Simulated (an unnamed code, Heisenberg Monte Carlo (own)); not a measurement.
**From J_ij to an ordering temperature, by hand: VAu4**

The couplings of VAu4 come from one DFT run. What ordering temperature do they give in mean field, and can the program's values be reproduced by hand?

Main program and level: unnamed code; PBE; plane-wave spin-polarised DFT, collinear, PAW, exchange couplings from one run's states; PAW set soft_1.

In doubt: couplings from runs with rigid moments are approximate, which bears on exchange couplings and what follows from them.

### 1. The starting structure

The structure is tetragonal, space group I4/m (No. 87). Conventional cell: a = 6.491 Å, b = 6.491 Å, c = 4.030 Å, α = 90.00°, β = 90.00°, γ = 90.00°. Nearest to V lie 12 Au at 2.86 to 2.90 Å. Nearest to Au lie 9 Au at 2.83 to 2.98 Å and 3 V at 2.86 to 2.90 Å. Farther neighbours are not listed.

### 2. What the run gave

The input, input.yaml:

```yaml
crystal:
  lattice:
    - [-6.4910503494, 6.4910503494, 4.03005604]
    - [0.0, 0.0, 4.03005604]
    - [0.0, 6.4910503494, 0.0]
  atoms:
    - { symbol: V, position: [0.0, 0.0, 0.0], spin: 2.1 }
    - { symbol: V, position: [0.5, 0.0, 0.0], spin: -2.1 }
    - { symbol: Au, position: [0.79525645, 0.20474355, 0.80815997] }
    - { symbol: Au, position: [0.29525645, 0.20474355, 0.80815997] }
    - { symbol: Au, position: [0.70474355, 0.79525645, 0.19184003] }
    - { symbol: Au, position: [0.20474355, 0.79525645, 0.19184003] }
    - { symbol: Au, position: [0.60341642, 0.39658358, 0.60132713] }
    - { symbol: Au, position: [0.10341642, 0.39658358, 0.60132713] }
    - { symbol: Au, position: [0.89658358, 0.60341642, 0.39867287] }
    - { symbol: Au, position: [0.39658358, 0.60341642, 0.39867287] }
magnetization:
  spin_polarized: true
kpoints:
  mp_grid: { grid: [5, 10, 10] }
  band_path:
    path:
      - [0.0, 0.0, 0.0]
      - [0.5, 0.0, 0.5]
      - [0.0, 0.0, 0.5]
      - [0.0, 0.0, 0.0]
      - [0.5, 0.5, 0.0]
      - [1.0, 0.5, 0.5]
      - [0.5, 0.5, 0.5]
    npoints: 11
hamiltonian:
  xc: pbe
  pseudopotentials: { kind: paw, paw: { folder: soft_1 } }
scf:
  occupations: { method: fermi_dirac, width: 0.05 }
  lower_state_search: "off"
output:
  write_bands: true
  eigenstates:
    nscf_kmesh: { grid: [5, 10, 10] }
    top_band: c178
    exchange_couplings: { magnetic: [{ species: V }] }
checkpoint:
  read: ground.run
```

The run is started by

```bash
$ dft run input.yaml --threads 4 --pin off --max-ram 8192MiB --backend cpu --events-out ev --progress --plain --runs-dir out
```

Numbers of over 12 decimals in the logs are rounded to 6 here.

What it wrote:

```text
[...]
k-point 0 ↑: bands = [... 85 lower, 17.4719, 18.9132, 19.1982, 19.5224, 19.5224, 20.3408, 20.6316, 20.8255, ... 17 higher]
  k-point 1 ↑: bands = [... 85 lower, 17.9558, 18.8814, 19.1939, 19.4336, 19.5135, 20.1908, 20.5425, 20.6320, ... 17 higher]
  k-point 2 ↑: bands = [... 85 lower, 18.4875, 18.8395, 19.1806, 19.3376, 19.4858, 19.9754, 20.5100, 20.7099, ... 17 higher]
  k-point 80 ↓: bands = [... 85 lower, 18.0498, 18.9188, 19.0889, 19.3131, 19.5588, 19.9834, 20.3436, 20.4225, ... 17 higher]
[key lines of the parts left out:]
SCF converged after 2 iterations
Magnetization: 0.0000 μB (89.0000 up, 89.0000 down)
Free energy (F): -111034.768838 eV
Fermi energy:    19.410150 eV
```

The job ended after 5.9 min (4 threads of Arm Neoverse V1, shared host; peak memory 3.8 GiB).

No rotation is typed; constrained moments failed or did not fit here, and the run fell back to rigid ones.

This run about the antiferromagnetic state, at rigid moments, gave the couplings below. The convention is E = −Σ J_ij e_i·e_j over ordered pairs of unit vectors, so every pair counts twice and J > 0 favours parallel moments. The V atoms that carry the moments see the same couplings, so one of them stands for all; s is +1 for neighbours whose moment is parallel in this state and −1 for opposed ones.

```tsv
distance (Å)	neighbours z	s	J (meV)
4.03	2	+1	5.02
5.01	8	-1	-2.71
6.49	4	+1	0.882
7.59	8	-1	-0.679
7.64	8	+1	-0.358
8.06	2	+1	-1.94
9.18	4	+1	-0.303
10.03	8	+1	0.357
10.35	8	+1	-0.518
10.46	8	-1	-0.102
10.46	8	-1	-0.425
```

Shells beyond 10.46 Å are left out: from this cut on the running sum stays, over the next shells, within 2.5 % of the sum out to 11.1 Å, so closeness to the program's value is partly built in; the exercise shows the formula.

### 3. Mean-field temperature

In mean field each spin sees h = 2 J₀ m along its own direction, with J₀ = Σ z s J (the 2 comes from counting each pair twice). For classical unit spins m = coth x − 1/x with x = h/k_BT, which is x/3 for small x, so order sets in at k_BT = 2 J₀/3.

| distance (Å) | z × s × J | term (meV) | running J₀ (meV) | 2 J₀/3k_B (K) |
| --- | --- | --- | --- | --- |
| 4.03 | 2 × (+1) × (5.02) | 10.0 | 10.0 | 77.7 |
| 5.01 | 8 × (-1) × (-2.71) | 21.7 | 31.7 | 245 |
| 6.49 | 4 × (+1) × (0.882) | 3.53 | 35.2 | 273 |
| 7.59 | 8 × (-1) × (-0.679) | 5.43 | 40.7 | 315 |
| 7.64 | 8 × (+1) × (-0.358) | -2.86 | 37.8 | 293 |
| 8.06 | 2 × (+1) × (-1.94) | -3.88 | 33.9 | 263 |
| 9.18 | 4 × (+1) × (-0.303) | -1.21 | 32.7 | 253 |
| 10.03 | 8 × (+1) × (0.357) | 2.86 | 35.6 | 275 |
| 10.35 | 8 × (+1) × (-0.518) | -4.14 | 31.4 | 243 |
| 10.46 | 8 × (-1) × (-0.102) | 0.816 | 32.3 | 250 |
| 10.46 | 8 × (-1) × (-0.425) | 3.4 | 35.7 | 276 |

With k_B = 0.08617 meV/K: T = 2 × 35.65 / (3 × 0.08617) = 276 K. The program, summing all shells, gives 282 K.

### 4. Energies of other orders

The energy of a collinear order is −Σ z s J a spin, with the signs s of that order. Summed by program over every pair out to 11.1 Å, against the free energies of self-consistent runs at a smearing of 0.05 eV (meV a magnetic atom, above «antiferro q=(1/2,1/2,1/2) +−»; q in fractions of the reciprocal vectors of the smallest cell):

| typed order | from the couplings | self-consistent | largest moment (μB) |
| --- | --- | --- | --- |
| antiferro q=(0,0,1/2) +− | 23.8 | 31.2 | 2.09 |
| antiferro q=(0,1/2,0) +− | 44.9 | 51.6 | 2.10 |
| ferro + | 61.5 | 81.4 | 1.85 |

### 5. Results

| Quantity | Value |
| --- | --- |
| J₀ from the table | 35.7 meV |
| mean-field temperature by hand | 276 K |
| mean-field temperature of the program | 282 K |

**Reading.** The table gives J₀ = 35.7 meV and a mean-field temperature of 276 K, 2.3 % from the program's value. Summed by distance, the neighbours at 5.01 Å support the order most, with 21.7 meV. The negative terms, 4 of 11, work against the order and lower J₀ by 12.1 meV together. The couplings miss the energies of the other orders by up to 25 %; leaving out the last 1 Å of pairs moves the sums by up to 7.30 meV. Fluctuations lower the estimate: 202 K by Monte Carlo (own code), smoothed heat-capacity peak and 220 K by its susceptibility peak, against 282 K in mean field. The measured 57 K (Curie temperature; “Au4Mn, a localized ferromagnet with strong spin-orbit coupling, long-range ferromagnetic exchange and high Curie temperature” (2022, arxiv:2210.14069)) is not set against the computed temperatures: the state computed is of another kind than the measured one, or its couplings lead away from it.

Caveats: This exercise is set only for crystals whose listed pairs give the program's mean-field value within 4 %, so that agreement is no test of the method. Temperatures are for classical spins of fixed length. Couplings at rigid moments can miss size and sign. The cell is a computed entry of a database, at its computed volume; whether it is the phase that this substance takes at low temperature was not checked, so the results belong to this structure alone. The program's own search for lower states was off in the run that this rests on.

[Logs and program files are shortened in this print: banners, set-up blocks, solver, clock and traceback lines can be left out without a mark of their own.]

[Logs are printed without paths, hosts, clocks, repeated set-up lines and the standing remarks that a program may print on its own settings, such as how far it seeks lower states.]

[Hosts, paths, dates, database ids (printed as entryN), source tags and the programs' standing remarks are cut or masked in the printed files.]

[Where a cell is said to come from a database of computed structures, the database is the Materials Project.]
